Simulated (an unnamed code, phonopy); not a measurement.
# How LiBr (Fm-3m) expands on warming, part 3 of 5

Aim: the lattice, expansion, heat capacity and bulk modulus of LiBr as it warms.

What experiment has found for this phase:
- volume expansion coefficient 149.4 1e-6/K and heat capacity C_P per formula unit 48.9 J/mol/K near room temperature (given in “High-Throughput Prediction of Finite-Temperature Properties using the Quasi-Harmonic Approximation”, 2016, arXiv:1603.06924)
- volume expansion coefficient 146.7 1e-6/K near room temperature (given in “Descriptors for thermal expansion in solids”, 2017, arXiv:1701.03966)

unnamed code; DFT LDA, scalar-relativistic, plane waves, PAW.

So far. Step 5 (Tight relaxation): The residual pressure is 0.0027 GPa, small enough for phonons. Step 6 (Relaxing at another setting): The residual pressure is 0.0034 GPa, small enough for phonons.

**7. The quasi-harmonic study, cutoff 550 eV, k-mesh 8×8×8 (continued)**

Quasi-harmonic; a, b, c are the run's own cell vectors. Expansion, by row:

```
T (K)  a (Å)  b (Å)  c (Å)  alpha (deg)  beta (deg)  gamma (deg)  cell volume (Å³/cell)  alpha_a (1e-6/K)  alpha_b (1e-6/K)  alpha_c (1e-6/K)  alpha_V (1e-6/K)  C_P (J/mol-atom/K)  C_V (J/mol-atom/K)  S (J/mol-atom/K)  B_T (GPa)  B_S (GPa)  Grueneisen  extrapolation  fit error (1e-6/K)
    0  3.775  3.775  3.775           60          60           60                  38.03                 0                 0                 0                 0                   0                   0                 0      31.67      31.67           -              0                   0
   25  3.775  3.775  3.775           60          60           60                  38.03              3.68              3.68              3.68             11.04               2.468               2.467             0.796      31.64      31.66       1.621              0                0.01
   50  3.776  3.776  3.776           60          60           60                  38.06             13.16             13.16             13.16             39.48               8.469               8.441             4.399      31.46      31.57       1.686              0                0.02
   75  3.777  3.777  3.777           60          60           60                  38.11             22.27             22.27             22.27             66.82               13.22                13.1             8.777       31.1      31.39        1.82              0                0.02
  100   3.78   3.78   3.78           60          60           60                  38.18             29.49             29.49             29.49             88.47                16.7               16.43             13.09      30.62      31.13       1.896              0                0.02
  125  3.783  3.783  3.783           60          60           60                  38.27             34.87             34.87             34.87             104.6               19.17                18.7             17.09      30.06      30.82       1.938              0                0.02
  150  3.786  3.786  3.786           60          60           60                  38.38             38.99             38.99             38.99               117               20.95               20.25             20.75      29.45      30.46       1.966              0                0.03
  175   3.79   3.79   3.79           60          60           60                   38.5             42.33             42.33             42.33               127               22.27               21.33             24.09       28.8      30.08       1.988              0                0.04
  200  3.794  3.794  3.794           60          60           60                  38.62             45.23             45.23             45.23             135.7                23.3                22.1             27.13      28.12      29.66       2.008              0                0.05
  225  3.799  3.799  3.799           60          60           60                  38.76             47.89             47.89             47.89             143.7               24.15               22.66             29.93      27.41       29.2       2.028              0                0.06
  250  3.803  3.803  3.803           60          60           60                   38.9             50.48             50.48             50.48             151.4               24.88               23.09             32.51      26.65      28.72       2.048              0                0.07
  275  3.808  3.808  3.808           60          60           60                  39.05             53.11             53.11             53.11             159.3               25.53               23.41             34.91      25.86       28.2        2.07              0                0.07
298.1  3.813  3.813  3.813           60          60           60                   39.2             55.68             55.68             55.68               167               26.11               23.64                37      25.07      27.68       2.091              0                0.07
  300  3.813  3.813  3.813           60          60           60                  39.21             55.89             55.89             55.89             167.7               26.15               23.66             37.16      25.01      27.64       2.093              0                0.07
  325  3.819  3.819  3.819           60          60           60                  39.38             58.92             58.92             58.92             176.8               26.76               23.86             39.28      24.11      27.04       2.118              0                0.07
  350  3.825  3.825  3.825           60          60           60                  39.56             62.31             62.31             62.31             186.9               27.39               24.02             41.28      23.14      26.39       2.145              0                0.08
  375  3.831  3.831  3.831           60          60           60                  39.75             66.23             66.23             66.23             198.7               28.06               24.15              43.2       22.1      25.68       2.176              0                0.13
  400  3.837  3.837  3.837           60          60           60                  39.96             70.87             70.87             70.87             212.6               28.82               24.26             45.03      20.96      24.91       2.211              0                 0.2
  425  3.844  3.844  3.844           60          60           60                  40.18             76.54             76.54             76.54             229.6               29.69               24.35              46.8      19.72      24.05        2.25              0                0.26
  450  3.852  3.852  3.852           60          60           60                  40.42             83.73             83.73             83.73             251.2               30.76               24.42             48.53      18.34       23.1       2.296              0                0.24
  475  3.861  3.861  3.861           60          60           60                  40.69             93.28             93.28             93.28             279.8               32.14               24.49             50.23      16.79      22.03        2.35              0                 0.2
  500   3.87   3.87   3.87           60          60           60                  40.99             106.8             106.8             106.8             320.4               34.05               24.54             51.92         15       20.8       2.417              0                1.39
```

Expansion coefficient against temperature; values in 1e-6/K:

```
temperature (K)  volume  principal 1
              0       0            0
             25    11.0         3.68
             50    39.5         13.2
             75    66.8         22.3
            100    88.5         29.5
            125     105         34.9
            150     117         39.0
            175     127         42.3
            200     136         45.2
            225     144         47.9
            250     151         50.5
            275     159         53.1
            298     167         55.7
            300     168         55.9
            325     177         58.9
            350     187         62.3
            375     199         66.2
            400     213         70.9
            425     230         76.5
            450     251         83.7
            475     280         93.3
            500     320          107
```

At 298 K the volume expansion is 167 × 10⁻⁶/K and B_T is 25.1 GPa.

**8. Free-energy fit**

This step: DFT LDA, scalar-relativistic, plane waves, PAW (phonopy 4.10.0).

This step gave:

| Quantity | Value |
| --- | --- |
| volume expansion coefficient at 300 K | 169 1e-6/K |
| isothermal bulk modulus at 300 K | 24.83 GPa |
| C_P at 300 K | 26.19 J/mol-atom/K |
| Grüneisen parameter at 300 K | 2.094 |

Energy (each curve on its own zero) against volume; values in meV/atom:

```
volume (Å³/atom)  static  F at 0 K  F at 300 K  F at 500 K
          18.721       0      2.69         7.5        12.1
          19.003    0.44      2.23        5.58        8.74
          19.096    0.77      2.26        5.13        7.81
          19.479       3       3.3        4.09        4.78
          19.870    6.62      5.73        4.29        2.88
          20.268    11.6      9.48        5.62        1.97
          20.674    17.8      14.5        7.97        1.92
```

Phonopy-qha, vinet fit of F(V) at each temperature. Qha vinet, by row:

```
T (K)  fitted volume (Å³/atom)  alpha_V (1e-6/K)  B_T (GPa)  C_P (J/mol-atom/K)  Grueneisen
   75                    19.05             65.63      31.13               13.13       1.789
  100                    19.09             87.25      30.65               16.67       1.872
  125                    19.14             103.6      30.09               19.17       1.922
  150                    19.19             116.2      29.47               20.96       1.955
  175                    19.25             126.5       28.8               22.29        1.98
  200                    19.31             135.5      28.09               23.33       2.002
  225                    19.38             143.8      27.34               24.17       2.024
  250                    19.45             151.9      26.54                24.9       2.046
  275                    19.53             160.2      25.71               25.56       2.069
  300                    19.61               169      24.83               26.19       2.094
  325                    19.69             178.5      23.91               26.81       2.122
  350                    19.78             189.1      22.94               27.45       2.152
  375                    19.88               201      21.92               28.13       2.185
  400                    19.98             214.8      20.86               28.89       2.222
  425                    20.09             230.7      19.73               29.75       2.263
  450                    20.21             249.7      18.56               30.75       2.309
  475                    20.35             272.4      17.32               31.94       2.361
```

The volume expansion coefficient by temperature; values in 1e-6/K:

```
temperature (K)  phonopy-qha, Vinet  unnamed's own study
             75                65.6                66.8
            100                87.2                88.5
            125                 104                 105
            150                 116                 117
            175                 127                 127
            200                 135                 136
            225                 144                 144
            250                 152                 151
            275                 160                 159
            300                 169                 168
            325                 179                 177
            350                 189                 187
            375                 201                 199
            400                 215                 213
            425                 231                 230
            450                 250                 251
            475                 272                 280
```

The fit gives a volume expansion of 169 × 10⁻⁶/K at 300 K, against 167 at 298 K from the study itself, whose static fit uses more cells.

Wall times in the study that this comes from, which may hold more runs than are used here (unnamed code, LDA, LiBr, 2 atoms), all on 4 threads of Arm Neoverse V2, shared host:

| run | k-mesh | cutoff | q-mesh | runs | wall time |
| --- | --- | --- | --- | --- | --- |
| SCF | 6×6×6 | 420 eV | – | 1 | 0.26 s |
| cell relaxation | 8×8×8 | 420 eV | – | 3 | 0.57 to 0.86 s each |
| cell relaxation | 8×8×8 | 550 eV | – | 1 | 0.68 s |
| DFPT phonons and thermal expansion | 8×8×8 | 550 eV | 4×4×4 | 1 | 5 min |
| DFPT phonons and thermal expansion | 12×12×12 | 487.2 eV | 4×4×4 | 1 | 15 min |
| DFPT phonons and thermal expansion | 8×8×8 | 487.2 eV | 4×4×4 | 1 | 4.9 min |

[end of part 3 of 5]

[Logs are printed without paths, hosts, clocks, repeated set-up lines and the standing remarks that a program may print on its own settings, such as how far it seeks lower states.]

[Hosts, paths, dates, database ids (printed as entryN), source tags and the programs' standing remarks are cut or masked in the printed files.]

[A step with changed settings may run another functional than the one named; its input shows which.]

[Pressures of single members of a volume series are the stress at the run's cutoff; with an incomplete basis they can lie off −dE/dV of the same runs, and they are not shown converged.]
